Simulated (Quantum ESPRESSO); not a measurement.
# Bands by layer and vacuum level of the (100) face of wurtzite ZnO (28-atom slab), part 3 of 5

Aim: the bands that angle-resolved photoemission would see on the (100) face of wurtzite ZnO (28-atom slab), and the vacuum level.

From the literature, measured:
- Work function, pristine mixed-terminated surface: 4.5 eV (laser photoelectron spectroscopy, secondary electron cutoff; hydrothermal single crystal, sputtered and annealed in UHV; Freshly annealed surface; illumination lowers the work function by a few 10 meV). “Local Aspects of Hydrogen-Induced Metallization of the ZnO(10\mathbf\overline10) Surface”, 2015, arxiv:1502.04869.
- Band energy, valence band maximum against Fermi level, without pump: -3.2 eV (photoelectron spectroscopy; n-type single crystal, Ar sputtered and annealed in ultrahigh vacuum; 100 K; referenced to the Fermi level of an n-doped sample, so it depends on doping and surface band bending; not the band gap). “Ultrafast generation and decay of a surface metal”, 2021, pmc:7881126.

Quantum ESPRESSO 7.5; DFT, PBEsol, plane waves, ultrasoft GBRV pseudopotentials, scalar-relativistic.

So far, gap on the k-mesh (eV): step 3 (self-consistent run) 0.692.

## Step 5: Projected DOS and spectra

projwfc.x splits the states by atom and shell, which the spectra need, since each shell has its own cross section.

The input, projwfc.in:

```
&projwfc
  prefix = 'pes'
  outdir = './tmp'
  filpdos = 'pes'
  ngauss = 0
  degauss = 0.00882
  DeltaE = 0.05
  Emin = -26.28
  Emax = 15.72
/
```

Launch:

```console
$ OMP_NUM_THREADS=1 mpirun -n 4 projwfc.x -in projwfc.in > projwfc.out
```

Log:

```text
[banner, memory and clock lines left out]
Program PROJWFC v.7.5 starts

          URL

     ./tmp/pes.save/

     IMPORTANT: XC functional enforced from input :
     Exchange-correlation= PBESOL
                           (   1   4  10   8   0   0   0)
     Any further DFT definition will be discarded
     Please, verify this is what you really want

     Check: negative core charge=   -0.000002

     negative rho (up, down):  1.454E-03 0.000E+00

     Gaussian broadening (read from input): ngauss,degauss=   0    0.008820

     Calling projwave ....
     one sub-group per band group will be used

     linear algebra parallelized on   4 procs

  Problem Sizes
  natomwfc =          238
  nx       =          119
  nbnd     =          202
  nkstot   =           20
  npwx     =         3928
  nkb      =          434

     Atomic states used for projection
     (read from pseudopotential files):

     state #   1: atom   1 (Zn ), wfc  1 (l=0 m= 1)
     state #   2: atom   1 (Zn ), wfc  2 (l=1 m= 1)
     state #   3: atom   1 (Zn ), wfc  2 (l=1 m= 2)
     state #   4: atom   1 (Zn ), wfc  2 (l=1 m= 3)
     state #   5: atom   1 (Zn ), wfc  3 (l=2 m= 1)
     state #   6: atom   1 (Zn ), wfc  3 (l=2 m= 2)
     state #   7: atom   1 (Zn ), wfc  3 (l=2 m= 3)
     state #   8: atom   1 (Zn ), wfc  3 (l=2 m= 4)
     state #   9: atom   1 (Zn ), wfc  3 (l=2 m= 5)
     state #  10: atom   1 (Zn ), wfc  4 (l=0 m= 1)
     state #  11: atom   1 (Zn ), wfc  5 (l=1 m= 1)
     state #  12: atom   1 (Zn ), wfc  5 (l=1 m= 2)
     state #  13: atom   1 (Zn ), wfc  5 (l=1 m= 3)
     state #  14: atom   2 (O  ), wfc  1 (l=0 m= 1)
     state #  15: atom   2 (O  ), wfc  2 (l=1 m= 1)
     state #  16: atom   2 (O  ), wfc  2 (l=1 m= 2)
     state #  17: atom   2 (O  ), wfc  2 (l=1 m= 3)
     state #  18: atom   3 (Zn ), wfc  1 (l=0 m= 1)
     state #  19: atom   3 (Zn ), wfc  2 (l=1 m= 1)
     state #  20: atom   3 (Zn ), wfc  2 (l=1 m= 2)
[...]
state #  31: atom   4 (O  ), wfc  1 (l=0 m= 1)
     state #  32: atom   4 (O  ), wfc  2 (l=1 m= 1)
     state #  33: atom   4 (O  ), wfc  2 (l=1 m= 2)
     state #  34: atom   4 (O  ), wfc  2 (l=1 m= 3)
[...]
state #  48: atom   6 (O  ), wfc  1 (l=0 m= 1)
     state #  49: atom   6 (O  ), wfc  2 (l=1 m= 1)
     state #  50: atom   6 (O  ), wfc  2 (l=1 m= 2)
     state #  51: atom   6 (O  ), wfc  2 (l=1 m= 3)
[...]
state #  65: atom   8 (O  ), wfc  1 (l=0 m= 1)
     state #  66: atom   8 (O  ), wfc  2 (l=1 m= 1)
     state #  67: atom   8 (O  ), wfc  2 (l=1 m= 2)
     state #  68: atom   8 (O  ), wfc  2 (l=1 m= 3)
[...]
state # 218: atom  26 (O  ), wfc  1 (l=0 m= 1)
     state # 219: atom  26 (O  ), wfc  2 (l=1 m= 1)
     state # 220: atom  26 (O  ), wfc  2 (l=1 m= 2)
     state # 221: atom  26 (O  ), wfc  2 (l=1 m= 3)
[...]
state # 227: atom  27 (Zn ), wfc  3 (l=2 m= 2)
     state # 228: atom  27 (Zn ), wfc  3 (l=2 m= 3)
     state # 229: atom  27 (Zn ), wfc  3 (l=2 m= 4)
     state # 230: atom  27 (Zn ), wfc  3 (l=2 m= 5)
     state # 231: atom  27 (Zn ), wfc  4 (l=0 m= 1)
     state # 232: atom  27 (Zn ), wfc  5 (l=1 m= 1)
     state # 233: atom  27 (Zn ), wfc  5 (l=1 m= 2)
     state # 234: atom  27 (Zn ), wfc  5 (l=1 m= 3)
     state # 235: atom  28 (O  ), wfc  1 (l=0 m= 1)
     state # 236: atom  28 (O  ), wfc  2 (l=1 m= 1)
     state # 237: atom  28 (O  ), wfc  2 (l=1 m= 2)
     state # 238: atom  28 (O  ), wfc  2 (l=1 m= 3)

 k =   0.0000000000  0.0000000000  0.0000000000
==== e(   1) =  -120.48361 eV ====
     psi = 0.495*[#   1]+0.495*[# 222]+0.002*[#  45]+0.002*[# 198]
    |psi|^2 = 1.000
==== e(   2) =  -120.48361 eV ====
     psi = 0.495*[#   1]+0.495*[# 222]+0.002*[#  45]+0.002*[# 198]
    |psi|^2 = 1.000
==== e(   3) =  -120.11636 eV ====
     psi = 0.494*[#  35]+0.494*[# 188]+0.002*[#  83]+0.002*[# 164]+0.001*[#  11]
          +0.001*[# 232]
    |psi|^2 = 1.000
==== e(   4) =  -120.11636 eV ====
     psi = 0.494*[#  35]+0.494*[# 188]+0.001*[#  83]+0.001*[# 164]+0.001*[#  11]
          +0.001*[# 232]
    |psi|^2 = 1.000
==== e(   5) =  -119.97724 eV ====
     psi = 0.493*[#  73]+0.493*[# 154]+0.002*[# 113]+0.002*[# 130]+0.001*[#  45]
          +0.001*[#  62]+0.001*[# 181]+0.001*[# 198]
    |psi|^2 = 1.000
==== e(   6) =  -119.97724 eV ====
     psi = 0.494*[#  73]+0.494*[# 154]+0.001*[#  45]+0.001*[#  62]+0.001*[# 181]
          +0.001*[# 198]
    |psi|^2 = 1.000
==== e(   7) =  -119.95091 eV ====
     psi = 0.490*[# 103]+0.490*[# 120]+0.005*[#  96]+0.005*[# 147]+0.002*[#  83]
          +0.002*[# 164]
    |psi|^2 = 1.000
==== e(   8) =  -119.95078 eV ====
     psi = 0.496*[# 103]+0.496*[# 120]+0.001*[# 119]+0.001*[# 136]
    |psi|^2 = 1.000
==== e(   9) =  -119.93162 eV ====
     psi = 0.492*[#  86]+0.492*[# 137]+0.005*[# 113]+0.005*[# 130]+0.001*[#  62]
          +0.001*[# 181]
    |psi|^2 = 1.000
==== e(  10) =  -119.93161 eV ====
     psi = 0.495*[#  86]+0.495*[# 137]+0.002*[#  62]+0.002*[# 181]
    |psi|^2 = 1.000
==== e(  11) =  -119.84836 eV ====
     psi = 0.494*[#  52]+0.494*[# 171]+0.001*[#  28]+0.001*[#  83]+0.001*[# 164]
          +0.001*[# 215]+0.001*[#  96]+0.001*[# 147]
    |psi|^2 = 1.000
==== e(  12) =  -119.84836 eV ====
     psi = 0.494*[#  52]+0.494*[# 171]+0.001*[#  83]+0.001*[#  96]+0.001*[# 147]
          +0.001*[# 164]+0.001*[#  28]+0.001*[# 215]
    |psi|^2 = 1.000
==== e(  13) =  -119.54583 eV ====
     psi = 0.495*[#  18]+0.495*[# 205]+0.001*[#  45]+0.001*[# 198]+0.001*[#  62]
          +0.001*[# 181]
    |psi|^2 = 1.000
==== e(  14) =  -119.54582 eV ====
     psi = 0.495*[#  18]+0.495*[# 205]+0.002*[#  45]+0.002*[# 198]+0.001*[#  62]
          +0.001*[# 181]
    |psi|^2 = 1.000
==== e(  15) =   -74.97747 eV ====
     psi = 0.461*[#   2]+0.461*[# 223]+0.038*[#   4]+0.038*[# 225]
    |psi|^2 = 1.000
==== e(  16) =   -74.97747 eV ====
     psi = 0.461*[#   2]+0.461*[# 223]+0.038*[#   4]+0.038*[# 225]
    |psi|^2 = 1.000
[...]
psi = 0.499*[#   3]+0.499*[# 224]
[...]
psi = 0.499*[#   3]+0.499*[# 224]
[...]
psi = 0.461*[#   4]+0.461*[# 225]+0.038*[#   2]+0.038*[# 223]
[...]
psi = 0.461*[#   4]+0.461*[# 225]+0.038*[#   2]+0.038*[# 223]
[...]
psi = 0.489*[#  36]+0.489*[# 189]+0.011*[#  38]+0.011*[# 191]
[...]
psi = 0.489*[#  36]+0.489*[# 189]+0.011*[#  38]+0.011*[# 191]
[...]
psi = 0.499*[#  37]+0.499*[# 190]
[...]
psi = 0.499*[#  37]+0.499*[# 190]
[...]
psi = 0.488*[#  38]+0.488*[# 191]+0.011*[#  36]+0.011*[# 189]
[...]
+0.038*[# 184]+0.034*[#  48]+0.034*[# 201]+0.026*[#  10]+0.026*[# 231]
          +0.021*[#  83]+0.021*[# 164]+0.017*[#  44]+0.017*[# 197]+0.017*[#  99]
          +0.017*[# 150]+0.015*[#  27]+0.015*[# 214]+0.015*[#  14]+0.015*[# 235]
[...]
+0.001*[# 226]+0.001*[# 234]+0.001*[#  69]+0.001*[# 167]
[...]
psi = 0.180*[#  31]+0.180*[# 218]+0.080*[#  99]+0.080*[# 150]+0.069*[#  69]
[...]
+0.001*[#  44]+0.001*[#  61]+0.001*[# 180]
[...]
psi = 0.123*[#  31]+0.123*[# 218]+0.087*[# 116]+0.087*[# 133]+0.085*[#  65]
[...]
+0.001*[#  62]+0.001*[# 181]
[...]
psi = 0.136*[#  65]+0.136*[# 184]+0.081*[#  99]+0.081*[# 150]+0.067*[#  31]
[...]
+0.001*[# 124]+0.001*[# 181]
[...]
+0.001*[#  77]+0.001*[#  93]+0.001*[# 144]+0.001*[# 158]
[...]
+0.001*[#  58]+0.001*[# 209]
[...]
+0.001*[#  13]+0.001*[#  58]+0.001*[# 177]+0.001*[# 234]
[...]
+0.001*[#  24]+0.001*[# 211]+0.001*[# 226]
[...]
+0.001*[#  24]+0.001*[# 211]+0.001*[# 226]
[...]
+0.001*[#  51]+0.001*[# 204]+0.001*[#  59]+0.001*[#  72]
[...]
+0.003*[# 186]+0.002*[#  12]+0.002*[# 233]
[...]
+0.003*[# 186]+0.002*[#  12]+0.002*[# 233]
[...]
+0.001*[#  77]+0.001*[# 158]
[...]
+0.001*[# 231]
[...]
+0.002*[#  92]+0.002*[# 143]+0.001*[#  28]+0.001*[# 215]
[...]
+0.001*[# 236]
[...]
+0.007*[#   9]+0.007*[# 230]+0.002*[#  26]+0.002*[# 213]
[...]
+0.001*[#  82]+0.001*[# 163]
[...]
+0.001*[#  24]+0.001*[#  83]+0.001*[# 164]+0.001*[# 211]
[...]
+0.001*[# 237]
[...]
+0.001*[# 109]+0.001*[# 126]+0.001*[# 146]+0.001*[# 147]
[...]
+0.002*[# 236]+0.002*[#  41]+0.002*[# 194]
[...]
+0.001*[#  32]+0.001*[# 219]
[...]
+0.003*[# 152]+0.003*[# 213]+0.001*[#  16]+0.001*[# 237]
[...]
+0.001*[# 228]+0.001*[#  39]+0.001*[# 192]
[...]
+0.002*[#  17]+0.002*[# 238]+0.001*[#   7]+0.001*[# 228]
[...]
+0.005*[# 186]+0.002*[#  57]+0.002*[# 176]
[...]
+0.002*[# 114]+0.002*[# 131]+0.002*[#  94]+0.002*[# 145]
[...]
+0.001*[# 130]+0.001*[# 146]+0.001*[#  61]+0.001*[# 180]
[...]
+0.001*[#  93]+0.001*[# 113]+0.001*[# 130]+0.001*[# 144]
[...]
+0.001*[#  46]+0.001*[# 199]+0.001*[#  84]+0.001*[# 165]
[...]
+0.002*[# 131]+0.001*[#  71]+0.001*[# 169]
[...]
+0.001*[# 166]+0.001*[# 102]+0.001*[# 153]
[...]
+0.002*[# 162]+0.001*[#  12]+0.001*[# 233]
[...]
+0.001*[# 101]+0.001*[# 114]+0.001*[# 131]+0.001*[# 152]
[...]
+0.001*[# 151]+0.001*[# 217]
[...]
+0.002*[#  46]+0.002*[# 199]+0.002*[#  33]+0.002*[# 220]
[...]
+0.002*[# 200]+0.001*[#  34]+0.001*[# 221]
[...]
+0.001*[#  90]+0.001*[# 141]+0.001*[# 209]
[...]
+0.002*[# 144]+0.002*[# 238]
[...]
+0.001*[# 107]+0.001*[# 124]
[...]
+0.001*[# 237]
[...]
+0.001*[#  34]+0.001*[# 221]
[...]
+0.001*[# 215]
[...]
+0.001*[#  50]+0.001*[# 203]
[...]
+0.001*[# 110]+0.001*[# 127]
[...]
+0.001*[# 134]
[...]
+0.002*[#  26]+0.002*[# 213]
[...]
+0.001*[#  95]+0.001*[# 146]+0.001*[# 168]
[...]
+0.001*[# 214]+0.001*[# 219]
[...]
+0.001*[# 214]
[...]
+0.002*[# 180]+0.002*[#   8]+0.002*[# 229]+0.001*[#  22]
[...]
+0.001*[# 184]
[...]
+0.018*[# 230]+0.011*[#  57]+0.011*[# 176]
[...]
+0.018*[# 230]+0.011*[#  57]+0.011*[# 176]
[...]
+0.001*[# 238]+0.001*[# 119]+0.001*[# 136]
[...]
+0.001*[#  90]+0.001*[# 141]+0.001*[# 163]+0.001*[# 217]
[...]
+0.001*[# 218]
[...]
[... cut ...]
[...]
+0.001*[# 184]+0.001*[# 218]
[...]
+0.001*[# 184]+0.001*[# 218]
[...]
+0.001*[#  42]+0.001*[# 195]+0.001*[#  15]+0.001*[# 236]
[...]
+0.001*[#  42]+0.001*[# 195]+0.001*[#  15]+0.001*[# 236]
[...]
+0.003*[#  58]+0.003*[# 177]
[...]
+0.003*[#  58]+0.003*[# 177]
[...]
+0.001*[# 125]
[...]
+0.001*[# 125]
[...]
+0.001*[# 126]+0.001*[#  70]+0.001*[#  72]
[...]
+0.001*[# 126]+0.001*[#  70]+0.001*[#  72]
    |psi|^2 = 1.000
==== e( 139) =    -0.85555 eV ====
     psi = 0.235*[#  22]+0.235*[# 209]+0.097*[#  25]+0.097*[# 212]+0.076*[#  60]
[...]
+0.001*[# 143]+0.001*[# 219]+0.001*[#  51]+0.001*[# 204]
    |psi|^2 = 1.000
==== e( 140) =    -0.85555 eV ====
     psi = 0.235*[#  22]+0.235*[# 209]+0.097*[#  25]+0.097*[# 212]+0.076*[#  60]
[...]
+0.001*[# 143]+0.001*[# 219]+0.001*[#  51]+0.001*[# 204]
    |psi|^2 = 1.000
==== e( 141) =    -0.62711 eV ====
     psi = 0.074*[#  81]+0.074*[# 162]+0.059*[#   9]+0.059*[# 230]+0.040*[#  41]
[...]
+0.001*[# 170]+0.001*[#   6]+0.001*[#  23]+0.001*[# 210]
    |psi|^2 = 0.999
==== e( 142) =    -0.62711 eV ====
     psi = 0.074*[#  81]+0.074*[# 162]+0.059*[#   9]+0.059*[# 230]+0.040*[#  41]
[...]
+0.001*[# 170]+0.001*[#   6]+0.001*[#  23]+0.001*[# 210]
    |psi|^2 = 0.999
==== e( 143) =    -0.56640 eV ====
     psi = 0.087*[# 111]+0.087*[# 128]+0.039*[#  23]+0.039*[# 210]+0.035*[# 118]
[...]
+0.001*[# 178]+0.001*[# 231]+0.001*[# 235]
    |psi|^2 = 0.999
==== e( 144) =    -0.56640 eV ====
     psi = 0.087*[# 111]+0.087*[# 128]+0.039*[#  23]+0.039*[# 210]+0.035*[# 118]
[...]
+0.001*[# 178]+0.001*[# 231]+0.001*[# 235]
    |psi|^2 = 0.999
==== e( 145) =    -0.51594 eV ====
     psi = 0.073*[#  94]+0.073*[# 145]+0.041*[#  26]+0.041*[# 213]+0.033*[# 101]
[...]
+0.003*[# 112]+0.003*[# 129]+0.003*[# 118]+0.003*[# 135]+0.003*[# 199]
          +0.003*[#  43]+0.003*[# 119]+0.003*[# 136]+0.003*[# 196]+0.003*[# 109]
          +0.003*[# 126]+0.003*[#  61]+0.003*[# 180]+0.002*[# 107]+0.002*[# 111]
          +0.002*[# 124]+0.002*[# 128]+0.002*[#   8]+0.002*[# 100]+0.002*[# 151]
          +0.002*[#  63]+0.002*[#  78]+0.002*[# 159]+0.002*[# 182]+0.002*[# 229]
          +0.002*[#  22]+0.002*[#  50]+0.002*[#  93]+0.002*[# 144]+0.001*[# 114]
          +0.001*[# 131]+0.002*[# 203]+0.002*[# 209]+0.001*[# 116]+0.001*[# 133]
          +0.001*[#  77]+0.001*[#  79]+0.001*[#  81]+0.001*[#  83]+0.001*[# 158]

    |psi|^2 = 0.999
==== e( 146) =    -0.51594 eV ====
     psi = 0.073*[#  94]+0.073*[# 145]+0.041*[#  26]+0.041*[# 213]+0.033*[# 101]
          +0.033*[# 152]+0.031*[#  58]+0.031*[# 177]+0.023*[
```

Wall time 25 s (4 MPI ranks of Intel Xeon at 2.70GHz, shared host).

Numbers from this step:

```
zero of energy                                 : valence-band maximum
gap from the DOS mesh                          : 0.692 eV
share of occupied states in no projected shell : 0.0012 of the occupied states in the window
```

The DOS has structure finer than the step of the table below, so its rows give means over 1 eV, whole bins alone (the curve runs from -20.0 to 6.73 eV). Peaks (eV: height): total -17.4: 40.9, -5.7: 87.1, -4.6: 95.5, -1.5: 36.4; Zn 3d -5.7: 63.4, -4.6: 92.1; O 2p -6.3: 19.2, -5.7: 20.5, -1.5: 24.5; Zn 4p -17.4: 6.06, 4.5: 3.21, 5.6: 4.89, 6.0: 4.66; Zn 4s -6.3: 3.81, -3.9: 2.44, 5.5: 2.14, 6.0: 1.82.

DOS against E, zero at the valence-band maximum; means over each step; values in states/eV/cell:

```csv
E (eV),total,Zn 3d,O 2p,Zn 4p,Zn 4s,O 2s
-19,0,0,0,0,1.1e-5,0
-18,11.1,0.240,0.00503,1.95,0.796,8.12
-17,16.8,0.585,0.0251,2.43,0.475,13.3
-16,0.0692,0.00280,3.7e-4,0.00971,0.00180,0.0544
-15,0,0,0,0,0,0
-14,0,0,0,0,0,0
-13,0,0,0,0,0,0
-12,0,0,0,0,0,0
-11,0,0,0,0,0,0
-10,0,0,0,0,0,0
-9,0,0,0,0,0,0
-8,0,0,0,0,0,0
-7,0.794,0.435,0.263,0.0358,0.0545,0.00311
-6,58.2,37.9,16.1,2.03,1.97,0.127
-5,61.4,53.3,6.44,0.873,0.671,0.0743
-4,35.0,27.7,4.81,0.633,1.43,0.380
-3,17.0,6.86,7.25,1.34,1.02,0.457
-2,23.1,6.07,14.1,1.97,0.626,0.323
-1,24.9,5.50,17.6,1.37,0.236,0.123
0,3.64,0.759,2.72,0.112,0.0184,0.00834
1,0.241,0.00481,0.0465,0.0282,0.106,0.0535
2,1.02,0.0165,0.248,0.248,0.303,0.200
3,2.64,0.0246,0.648,0.902,0.587,0.448
4,4.74,0.0232,1.05,2.03,0.909,0.667
5,7.30,0.0344,1.20,3.24,1.42,0.924
6,8.89,0.0538,1.21,3.81,1.58,0.895
```

This run's widths, added to any smearing of the DOS itself: Gaussian 0.2 eV, Lorentzian 0.1 eV. Intensity against binding energy, zero at the valence-band maximum; values in % of the maximum within 13 eV:

```csv
binding energy (eV),21.2 eV,40.8 eV,1486.7 eV,5414.7 eV
-1,0.630,0.491,0.149,0.179
0,6.74,5.65,0.835,0.908
1,69.1,47.1,8.55,10.1
2,57.5,39.7,9.88,14.0
3,30.9,24.4,10.2,15.5
4,32.4,34.8,27.8,35.1
5,39.0,54.2,47.4,48.3
6,77.1,69.6,45.5,53.6
7,2.12,2.08,1.32,1.57
8,0.562,0.559,0.388,0.452
9,0.286,0.286,0.202,0.243
10,0.178,0.180,0.129,0.165
11,0.124,0.127,0.0936,0.132
12,-,0.0976,0.0757,0.122
13,-,0.0818,0.0694,0.135
14,-,0.0775,0.0761,0.182
15,-,0.0946,0.113,0.329
16,-,0.249,0.336,1.12
17,-,6.20,9.44,32.8
18,-,4.30,8.00,30.5
19,-,0.127,0.214,0.743
```

Maxima picked by a test of local sharpness, so broad peaks and shoulders can be missing; peaks within 0.45 eV of a curve's cut are left out. Valence peaks, by row:

```csv
photon energy (eV),binding energy (eV),height (% of the maximum within 13 eV),main shell,its share (%)
21.2,6.194,78.87,O 2p,79.17
21.2,5.644,100,O 2p,69.37
21.2,4.594,51.38,Zn 3d,78.83
21.2,3.844,36.29,O 2p,73.35
21.2,3.194,32.44,O 2p,84.87
21.2,1.394,88.2,O 2p,94.98
40.8,17.39,13.89,O 2s,92.22
40.8,16.74,9.578,O 2s,89.84
40.8,6.194,70.4,O 2p,52.75
40.8,5.594,100,Zn 3d,60.16
40.8,4.594,78.86,Zn 3d,90.11
40.8,3.894,34.81,Zn 3d,55.2
40.8,3.194,26.94,O 2p,64.83
40.8,1.394,57.37,O 2p,86.73
1487,17.39,32.2,O 2s,92.39
1487,16.79,10.45,O 2s,91.42
1487,5.594,75.45,Zn 3d,97.16
1487,4.594,100,Zn 3d,99.24
1487,2.544,10.56,Zn 3d,81.97
1487,1.444,12.03,Zn 3d,81.41
5415,17.39,114.7,O 2s,92.71
5415,16.79,35.72,O 2s,91.73
5415,6.144,53.09,Zn 3d,69.71
5415,5.594,78.12,Zn 3d,90.49
5415,4.594,100,Zn 3d,96.29
5415,2.594,15.82,Zn 3d,52.87
5415,1.444,14.81,Zn 3d,64.02
```

The intensity has structure finer than the step of the table below, so its rows give means over 1 eV, whole bins alone (the curve runs from -20.0 to 1.43 eV). Peaks (eV: height): Zn L-alpha -4.7: 99.7; O K -5.7: 83.0, -1.4: 99.7; O K, E along x -6.2: 81.6, -1.4: 89.0; O K, E along y -5.7: 88.8, -1.4: 123; O K, E along z -5.7: 79.3, -1.4: 86.9.

Shapes are the site's partial DOS without matrix elements, which overweights lines from ligand s bands. Intensity against emission energy less the core level's binding energy, zero at the valence-band maximum; means over each step; values in % of the unpolarised maximum:

```csv
emission energy less the core level's binding energy (eV),Zn L-alpha,O K,"O K, E along x","O K, E along y","O K, E along z"
-19,0.227,0.0366,0.0361,0.0370,0.0366
-18,0.700,0.0657,0.0554,0.0769,0.0647
-17,1.01,0.152,0.0650,0.158,0.234
-16,0.397,0.0685,0.0574,0.0701,0.0780
-15,0.331,0.0672,0.0673,0.0676,0.0667
-14,0.380,0.0809,0.0820,0.0814,0.0793
-13,0.470,0.101,0.103,0.101,0.0981
-12,0.611,0.130,0.133,0.131,0.126
-11,0.834,0.175,0.180,0.176,0.168
-10,1.22,0.251,0.260,0.254,0.240
-9,1.98,0.405,0.424,0.411,0.380
-8,3.93,0.826,0.881,0.842,0.755
-7,13.8,6.12,7.25,6.21,4.88
-6,62.2,69.7,73.7,72.8,62.6
-5,89.0,33.3,33.6,33.0,33.2
-4,57.5,24.2,25.1,23.4,24.1
-3,21.0,36.5,36.7,34.2,38.8
-2,14.7,67.3,68.2,63.9,69.7
-1,11.0,79.1,69.8,86.2,81.2
0,3.91,16.0,16.2,11.9,20.0
```

(Continued in part 4 of 5.)

[Logs are printed without paths, hosts, clocks, repeated set-up lines and the standing remarks that a program may print on its own settings, such as how far it seeks lower states.]

[Hosts, paths, dates, database ids (printed as entryN), source tags and the programs' standing remarks are cut or masked in the printed files.]

[Maps of the electrostatic potential energy from the unnamed code leave out the sawtooth potential of an applied field or a dipole correction, so their vacuum need not be flat; work functions include it.]
